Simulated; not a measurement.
# FeAsS (P2_1/c): Sb_S, q = 0, part 2 of 2

One charge state (0) of a substitutional impurity in FeAsS (P2_1/c), run in a cell of 24 host atoms with 1 S taken out and 1 Sb put in.

Plane-wave PAW DFT, LDA; relaxation and single points of a defect supercell.

So far: Set-up; Geometry, LDA.

### Step 3. Single point on the relaxed structure

Level of this step: plane-wave PAW DFT, LDA; single point of a neutral defect supercell on the structure relaxed with LDA; PAW set soft_1.

The relaxed structure is kept and the sampling changed to a 2×2×2 shifted mesh. This run also reports how far each state near the gap is spread, and the spin density at the nuclei.

The sampling is now a 2×2×2 shifted mesh.

q0_M1.point/input.yaml reads:

```yaml
crystal:
  checkpoint: "../q0_M1.relax.run"
  host: checkpoint
basis:
  ecutwfc: 420
  xc_grid: 2
hamiltonian:
  xc: lda
  pseudopotentials: { kind: paw, paw: { folder: soft_1 }, xc_functional: pbe }
kpoints:
  mp_grid: { grid: [2, 2, 2], shift: [0.5, 0.5, 0.5] }
magnetization:
  spin_polarized: true
  initial_magnetization: 1
  spin_locking: { lock_magnetization: hard }
scf:
  occupations: { method: fermi_dirac, width: 0.01 }
  max_iter: 60
output:
  forces: true
  eigenvalues: true
  charged_corrections:
    epsilon: [[21.97, 0.0, -0.06], [0.0, 24.24, 0.0], [-0.06, 0.0, 22.15]]
    static_epsilon: [[32.93, 0.0, -0.44], [0.0, 35.91, 0.0], [-0.44, 0.0, 34.34]]
    defect_position: [0.518712, 0.804266, 0.347379]
  eigenstates: { localisation: true }
  populations: true
  efg: {}
  band_densities: [{ bands: [v1, v1] }, { bands: [c1, c1] }]
  write_density: true
  write_potential: true
  volumetric_format: npy
checkpoint:
  write: "../q0_M1.point.run"
  compress: false
  write_wavefunctions: false
  write_every: 100000
```

On the command line:

```sh
dft run input.yaml --threads 4 --pin off --max-ram 15073MiB --backend cpu --events-out ev --progress --plain --runs-dir out
```

Numbers of over 12 decimals in the logs are rounded to 6 here.

The log of the run:

```text
[...]
crystal.checkpoint: the structure is that of <dir>, a `relax` run, at its step 6: its result, under lda at a charge of 0 e; 24 atoms read, 1 with a starting moment; this run starts in the magnetic order that was found there; [...]
Sb: output.efg is read without spin–orbit coupling, which moves field gradients at and beside such atoms by some per cent and up to a factor of two; PAW files take it under magnetization.noncollinear and magnetization.spin_orbit
[...]
Crystal: 24 atoms, lattice volume = 324.920 Å³
Basis set: ecut = 420 eV, 6375 PW (Γ), exchange–correlation on 108×90×108 points (8 copies of the dense FFT grid, shifted against one another)
Bands: 184, of which v1, the nominal top of the filled ones, is band 153 counted from 1 (152 counted from 0)
Symmetry: 1 space group operations
[...]
k-points: 4 of 8 (time reversal used)
[...]
Starting moments: Σ|m| = 1 μB on 1 of 24 sites
[...]
SCF iter   1: F=—  HF=-85970.436300 eV  |F-HF|=—  |Δ(HF+E_count)|=         —  Δρ=3.64e-2 (↑3.50e-2 ↓3.64e-2)  dr2=1.64e1  dr2_m=6.51e-1  M=1.000 μB ∫|m|=1.224 μB  β_m=0.30  ethr=3.10e-3  ⟨swp⟩=6.8  Hψ=5798  notcnv=0  defer=2
[...]
spin=Collinear: Kerker preconditioning applied to the charge; magnetization (m = ρ↑ − ρ↓) channel mixes plain (no charge-response kernel on spin).
SCF iter   2: F=—  HF=-85973.032220 eV  |F-HF|=—  |Δ(HF+E_count)|=    2.60e0  Δρ=2.74e-2 (↑2.74e-2 ↓2.70e-2)  dr2=1.41e1  dr2_m=3.08e-1  M=1.000 μB ∫|m|=1.202 μB  β_m=0.64  ethr=3.10e-3  ⟨swp⟩=2.0  Hψ=1754  notcnv=0  defer=191
[...]
SCF iter  19: F=-85984.947621 eV  HF=-85984.947621 eV  |F-HF|=3.87e-8  |Δ(HF+E_count)|=  8.73e-10  Δρ=1.82e-6 (↑1.24e-6 ↓1.82e-6)  dr2=3.83e-8  dr2_m=4.02e-10  M=1.000 μB ∫|m|=1.097 μB  ethr=7.35e-12  ⟨swp⟩=14.5  Hψ=11976  notcnv=0
SCF 1 converged in 19 iterations: F = -85984.947621 eV  dr2 = 3.83e-8
[...]
SCF converged after 19 iterations
[...]
Magnetization: 1.0000 μB (153.0000 up, 152.0000 down)
Absolute magnetization: 1.0980 μB (∫|ρ↑−ρ↓|, with the PAW one-centre terms)
[...]
Per-site moments (μB) at R_I (Å): [(0.245225, 0.862331), (0.099300, 0.882268), (0.118102, 0.881860), [... 21 left out ...]
Free energy (F): -85984.947621 eV
[...]
Internal energy: -85984.942949 eV  (E = F + TS)
E sigma→0 (E₀):  -85984.945285 eV
Entropy (-TS):   -0.004672 eV (-0.195 meV/atom)
Fermi energy:    14.815505 (↑ 15.240897, ↓ 14.759126) eV
[...]
--- Forces (eV/Å), atoms counted from 1 ---
  atom   1  Fe     0.16728734    -0.01020409     0.13979192
  atom   2  Fe     0.05815815     0.10170882     0.13915562
  [... 3 atoms left out ...]
  atom   6  Fe     0.00362399     0.15339594     0.23681839
  [... 1 atom left out ...]
  atom   8  Fe     0.05189174    -0.19693837    -0.12231669
  atom   9  As     0.10277695    -0.12864313     0.29055352
  [... 1 atom left out ...]
  atom  11  As     0.28255326     0.25170904     0.17087160
  [... 2 atoms left out ...]
  atom  14  As    -0.22516038    -0.10838278    -0.33077191
  [... 4 atoms left out ...]
  atom  19  S      0.15497911    -0.07423756     0.36797406
  atom  20  S      0.09987499     0.02953625     0.33994681
  [... 1 atom left out ...]
  atom  22  S     -0.13826858     0.03116500    -0.38956366
  [... 1 atom left out ...]
  atom  24  Sb    -0.61298050    -0.14434345    -0.08482504
  max |Σ_I F_I| component: 2.45e-5 eV/Å
--- PAW observables at the nuclei: V_zz in 10²¹ V/m², potentials from the cell's mean, atoms counted from 1 ---
  atom   1  Fe V_zz =    -8.062009   η = 0.6216   by run symmetry: allowed
            electrostatic potential = -3210.599748 V   contact ρ = 101569.394966 e/Å³   contact ρ_s (e/Å³): all electrons -0.138955, valence +0.483177
  [... 8 lines on atoms farther from the defect left out ...]
  atom   6  Fe V_zz =    +3.180343   η = 0.6825   by run symmetry: allowed
[...]
atom   8  Fe V_zz =    +4.601467   η = 0.3320   by run symmetry: allowed
[...]
atom   9  As V_zz =   +18.211406   η = 0.3891   by run symmetry: allowed
[...]
atom  11  As V_zz =    +7.693925   η = 0.6295   by run symmetry: allowed
[...]
atom  14  As V_zz =   +20.193107   η = 0.4669   by run symmetry: allowed
[...]
atom  19  S  V_zz =    -5.207930   η = 0.4146   by run symmetry: allowed
[...]
atom  20  S  V_zz =    -5.151821   η = 0.4569   by run symmetry: allowed
[...]
atom  22  S  V_zz =    -5.172693   η = 0.6282   by run symmetry: allowed
[...]
atom  24  Sb V_zz =   -25.802152   η = 0.6889   by run symmetry: allowed
[...]
--- Band table (eV; the first three rows and the last of 8) ---
[...]
[... further k-points left out ...]
--- Löwdin populations: 24 sites ---
  site symbol       q [e]    m [muB]
     0     Fe     15.7437     0.2654
     1     Fe     15.7037     0.1065
  [... 3 atoms left out ...]
     5     Fe     15.7648     0.1294
  [... 1 atom left out ...]
     7     Fe     15.7667     0.1041
     8     As     15.0460    -0.0033
  [... 1 atom left out ...]
    10     As     15.1260     0.0351
  [... 2 atoms left out ...]
    13     As     15.0462     0.0030
  [... 4 atoms left out ...]
    18      S      5.9397    -0.0015
    19      S      5.9458    -0.0010
  [... 1 atom left out ...]
    21      S      5.9428    -0.0009
  [... 1 atom left out ...]
    23     Sb     14.6845     0.0536
  spilling = 0.008470 (of n_electrons = 305.000000)
--- Band densities, each state counted as filled ---
  window                                       electrons  max residual (eV)  cut levels
  bands: [v1, v1]                    1.000000 + 1.000000             5.6e-5           0
  bands: [c1, c1]                    1.000000 + 1.000000             6.4e-5           0
```

Wall time 1.7 min (4 threads of Arm Neoverse N1, shared host); peak memory 1.6 GiB; 6.6 min of CPU time.

The column dr2 measures how far the density is from self-consistency, as an energy; F and HF (Harris–Foulkes) agree once it is small.

Under LDA at a 2×2×2 shifted mesh the largest force component on this structure is 0.61 eV/Å, so it isn't at rest in these settings.

States next to the filling edge at the first k-point, on the run's own zero (eigenstates.tsv). The participation number counts the atoms that a state is spread over, of 24; bands count from 0.

| spin | band | energy (eV) | occupation | participation | largest share on | share |
| --- | --- | --- | --- | --- | --- | --- |
| down | 146 | 14.273 | 1.00 | 15.4 | Fe4 | 0.11 |
| down | 147 | 14.294 | 1.00 | 10.5 | Fe3 | 0.17 |
| down | 148 | 14.393 | 1.00 | 11.7 | Fe5 | 0.15 |
| down | 149 | 14.500 | 1.00 | 9.5 | Fe5 | 0.20 |
| down | 150 | 14.549 | 1.00 | 12.6 | Fe2 | 0.13 |
| down | 151 | 14.606 | 1.00 | 10.3 | Fe6 | 0.18 |
| down | 152 | 14.854 | 0.00 | 11.2 | Fe1 | 0.21 |
| down | 153 | 15.677 | 0.00 | 11.1 | Fe2 | 0.15 |
| down | 154 | 15.781 | 0.00 | 13.9 | Fe1 | 0.11 |
| down | 155 | 15.929 | 0.00 | 14.1 | Fe5 | 0.12 |
| down | 156 | 16.028 | 0.00 | 14.3 | Fe4 | 0.11 |
| up | 147 | 14.222 | 1.00 | 14.6 | Fe4 | 0.14 |
| up | 148 | 14.324 | 1.00 | 11.6 | Fe5 | 0.15 |
| up | 149 | 14.419 | 1.00 | 11.2 | Fe5 | 0.16 |
| up | 150 | 14.469 | 1.00 | 12.8 | Fe6 | 0.13 |
| up | 151 | 14.519 | 1.00 | 11.7 | Fe8 | 0.14 |
| up | 152 | 14.727 | 1.00 | 13.4 | Fe1 | 0.15 |
| up | 153 | 15.611 | 0.00 | 11.4 | Fe2 | 0.15 |
| up | 154 | 15.715 | 0.00 | 14.2 | Fe1 | 0.11 |
| up | 155 | 15.878 | 0.00 | 14.1 | Fe5 | 0.12 |
| up | 156 | 15.962 | 0.00 | 12.1 | Fe1 | 0.15 |
| up | 157 | 16.030 | 0.00 | 13.5 | Fe5 | 0.15 |

Löwdin populations of the atoms near the centre, and their excess over far atoms of the same element, which can also hold differences between inequivalent host sites (the log counts sites from 0):

| atom | distance from the centre (Å) | electrons | excess |
| --- | --- | --- | --- |
| Sb24 | 0.17 | 14.685 | - |
| Fe6 | 2.25 | 15.765 | 0.059 |
| Fe1 | 2.31 | 15.744 | 0.037 |
| Fe8 | 2.32 | 15.767 | 0.060 |
| As11 | 2.59 | 15.126 | 0.112 |
| As14 | 2.97 | 15.046 | 0.032 |
| As9 | 3.00 | 15.046 | 0.032 |
| S20 | 3.09 | 5.946 | -0.010 |

The largest moments in the atoms' spheres: Fe1 0.25, Fe6 0.12, Fe3 0.12, Fe2 0.10, Fe8 0.10, Fe4 0.05 μB.

Isotropic hyperfine couplings from the contact spin densities (Fermi contact term with core polarisation, no dipolar part), the largest:

| atom | isotope | distance from the centre (Å) | contact spin density (e/Å³) | A (MHz) |
| --- | --- | --- | --- | --- |
| As12 | 75As | 4.44 | 0.262 | 29.8 |
| Sb24 | 121Sb | 0.17 | 0.0924 | 14.7 |
| As10 | 75As | 3.23 | -0.0861 | -9.8 |
| As16 | 75As | 3.26 | 0.0634 | 7.2 |
| As14 | 75As | 2.97 | -0.0559 | -6.4 |
| As11 | 75As | 2.59 | 0.0392 | 4.5 |
| As9 | 75As | 3.00 | -0.0330 | -3.8 |
| Fe1 | 57Fe | 2.31 | -0.139 | -3.0 |
| Fe8 | 57Fe | 2.32 | 0.0944 | 2.0 |
| S22 | 33S | 3.16 | -0.0393 | -2.0 |

Spin density in the ac plane at fractional y = 0.804, through the centre, with atoms of As and S and Sb within 0.45 Å of it.

Ten even steps from '_' (-0.003 e/Å³) to '@' (0.052 e/Å³), each cell a mean:
```
____________________________________________
____________________________________________
____________________________________________
____________________________________________
________________..__________________________
________________..__________________________
____________________________________________
____________________________________________
________________........____________________
________________....::....__________________
________________..........__________________
________________....__......________________
__________....................______________
____....__::++==::........__..__....________
______....--@@##==::..........____....______
________....++**--::..........____....______
____________..::............________________
____________________________________________
____________________________________________
____________________________________________
____________________________________________
```
Columns run along a (7.9 Å), rows up along c (7.9 Å). Atoms in or near the plane, at fractional coordinates: As at (0.05, 0.82), As at (0.83, 0.54), S at (0.35, 0.02), Sb at (0.51, 0.37).

Valence density in the ac plane at fractional y = 0.804, through the centre, with atoms of As and S and Sb within 0.45 Å of it. It is the smooth field of the valence electrons, not physical close to the nuclei.

Values in e/Å³, 11 rows by 16 columns, each cell a mean:
```
 1  1  0  0  0  1  1  1  0  1  2  1  0  0  0  0
14 13  1  0  0  0  0  0  0  0  1  1  0  0  0  1
 4  8  1  0  0  0  1  0  0  0  0  0  0  0  0  0
 0  0  0  0  0  0  1  1  0  0  0  0  1  1  0  0
 0  0  0  0  0  0  0  0  0  0  0  1  8 19  3  0
 0  1  1  0  0  0  0  1  1  0  0  0  3 12  4  1
 0  1  1  1  0  0  1  6 10  3  0  0  0  1  0  0
 0  0  0  1  1  1  1  2  6  3  1  0  1  0  0  0
 0  0  0  0  1  0  0  0  0  0  0  0  0  1  1  1
 1  0  0  0  1  1  1  0  0  0  0  0  0  0  1  1
 1  0  0  0  1  1  1  1  0  0  0  0  0  0  0  1
```
Columns run along a (7.9 Å), rows up along c (7.9 Å). Atoms in or near the plane, at fractional coordinates: As at (0.05, 0.82), As at (0.83, 0.54), S at (0.35, 0.02), Sb at (0.51, 0.37).

Electrostatic potential energy in the ac plane at fractional y = 0.804, through the centre, with atoms of As and S and Sb within 0.45 Å of it. With pseudopotentials it is smooth inside the atoms' cores, unlike the true potential.

Ten even steps from '_' (-25 eV) to '@' (18 eV), each cell a mean:
```
####%%@@@@@@**..__..**%%**==++++##@@@@@@@@##
++++**%%@@@@@@##++**%%%%**++++++++%%@@@@%%++
@@@@****%%@@@@@@@@@@@@@@%%**++++**%%@@@@##++
@@@@@@++##@@@@@@@@@@@@@@@@%%######%%@@@@##++
**%%%%++##@@@@%%##%%@@@@@@@@@@@@@@@@@@@@%%**
**++++++%%@@%%##++**##@@@@@@@@@@@@@@@@@@@@%%
@@%%##%%@@@@@@##++++++%%@@@@@@@@######%%@@@@
@@@@@@@@@@@@@@%%**++**%%@@@@@@##++++++++%%@@
@@@@@@@@@@@@@@@@%%####%%@@@@@@##++@@@@##++%%
%%%%%%%%@@@@@@@@%%%%##%%@@@@@@##++@@@@@@++##
%%##++**%%@@@@@@%%++--==**%%@@@@****%%%%++##
%%##++++##@@@@@@**..____..++%%@@%%**++++**%%
@@%%##**##%%%%%%**..______::##@@@@%%%%%%%%@@
@@@@%%%%##****%%##::________++%%%%%%%%@@@@@@
@@@@@@@@##====##%%**::____..**%%##**##%%@@@@
@@@@@@@@%%**++##%%%%**==--++##%%%%****##%%@@
%%@@@@@@@@%%##%%@@@@@@%%%%%%@@@@@@%%####****
++%%@@@@@@%%####%%@@@@@@@@@@@@@@@@@@%%**--::
--##@@@@@@##--..--**@@@@@@@@@@@@@@@@@@##--..
++##@@@@@@**______..##@@@@%%%%@@@@@@@@%%**==
##%%@@@@@@##..______++%%##++++##@@@@@@@@%%%%
```
Columns run along a (7.9 Å; values clipped at the 3rd and 97th percentile), rows up along c (7.9 Å). Atoms in or near the plane, at fractional coordinates: As at (0.05, 0.82), As at (0.83, 0.54), S at (0.35, 0.02), Sb at (0.51, 0.37).

### Step 4. A series in cutoff

q0_M1.s0/input.yaml, as its differences from q0_M1.point/input.yaml of step 3:

```diff
@@ -4,3 +4,3 @@
 basis:
-  ecutwfc: 420
+  ecutwfc: 200
   xc_grid: 2
@@ -25,11 +25,4 @@
     defect_position: [0.518712, 0.804266, 0.347379]
-  eigenstates: { localisation: true }
-  populations: true
-  efg: {}
-  band_densities: [{ bands: [v1, v1] }, { bands: [c1, c1] }]
-  write_density: true
-  write_potential: true
-  volumetric_format: npy
 checkpoint:
-  write: "../q0_M1.point.run"
+  write: "../q0_M1.s0.run"
   compress: false
```

Single points on the same structure, on Arm Neoverse N1, shared host:

| setting | threads | energy less the last (eV) | largest force (eV/Å) | SCF cycles | time | peak memory (GiB) |
| --- | --- | --- | --- | --- | --- | --- |
| 200 | 4 | 148.9702 | 1.299 | 18 | 37 s | 0.80 |
| 300 | 4 | 3.4776 | 0.613 | 18 | 58 s | 1.1 |
| 520 | 4 | 0.0152 | 0.613 | 19 | 2 min | 2.0 |
| 600 | 4 | 0.0080 | 0.613 | 19 | 2.5 min | 2.3 |
| 700 | 4 | 0.0016 | 0.613 | 19 | 3.1 min | 2.8 |
| 800 | 4 | 0.0000 | 0.613 | 19 | 3.9 min | 3.3 |

From the caveats of place-levels on the LDA run of this state at a 2×2×2 shifted mesh, each cut to its opening words:

- charge 0 (1 μB): its alignment with the host at atomic sites is doubtful: the mean over the far sites moves by -0.0729 eV from their farther parts to their nearer, more than [...]
- charge 0 (1 μB): its displacements don't fall off away from the defect: farther atoms stand 0.038 Å off the host's places
- charge 0 (1 μB): it set out from the moments of a save, which an earlier run chose
- charge 0 (1 μB): its moments are held at its close (magnetization.spin_locking), by a field of 0.056 eV a Bohr magneton, and its energy and levels are of the state that this [...]

### Step 5. Outcome

```json
{
  "charge": "0",
  "total moment": "1.00 μB, locked in the input",
  "energy gained in the first finished relaxation of this state as set up": "1.88 eV, from the randomly displaced start",
  "largest displacement from the ideal sites": "0.22 Å",
  "neighbours of Sb24": "Fe 2.33, Fe 2.33, Fe 2.39, As 2.46, As 2.88, As 3.09, S 3.12 Å",
  "move of Sb24 off its site": "0.17 Å",
  "states at the filling edge": "filled in part",
  "largest moment in an atom's sphere": "0.25 μB on Fe1"
}
```

In words: At charge 0 the cell relaxes by 1.88 eV from its start (a figure that depends in part on that start) in its first finished relaxation; after the last one (LDA) atoms stand up to 0.22 Å from the ideal sites. place-levels (LDA) holds charge 0 at 1 μB, and puts (+1/0) at -0.04 eV and (0/−1) at 0.12 eV above the valence top, with a gap of 0.79 eV. The energy fell by 1.878 eV from the randomly displaced start; against the sites as typed, As11 ends farthest off, by 0.22 Å, once the mean shift is taken out. Under LDA at a 2×2×2 shifted mesh, some levels at the filling edge are filled in part, under a smearing of 0.01 eV. Keep in mind: the images are only 6.3 Å apart; LDA makes the gap too small and tends to spread out bound carriers; spin–orbit coupling, which can matter with heavy atoms, is left out; force components of up to 0.61 eV/Å remain in a run at the final settings.

[Logs are printed without paths, hosts, clocks, repeated set-up lines and the standing remarks that a program may print on its own settings, such as how far it seeks lower states.]

[Hosts, paths, dates, database ids (printed as entryN), source tags and the programs' standing remarks are cut or masked in the printed files.]

[A defect's name tells the site on which it was built; relaxed atoms can leave that site.]

[For some hosts the program warned that the k-mesh of the response run may be too coarse for force constants and the static dielectric constant; such warnings are not shown here.]
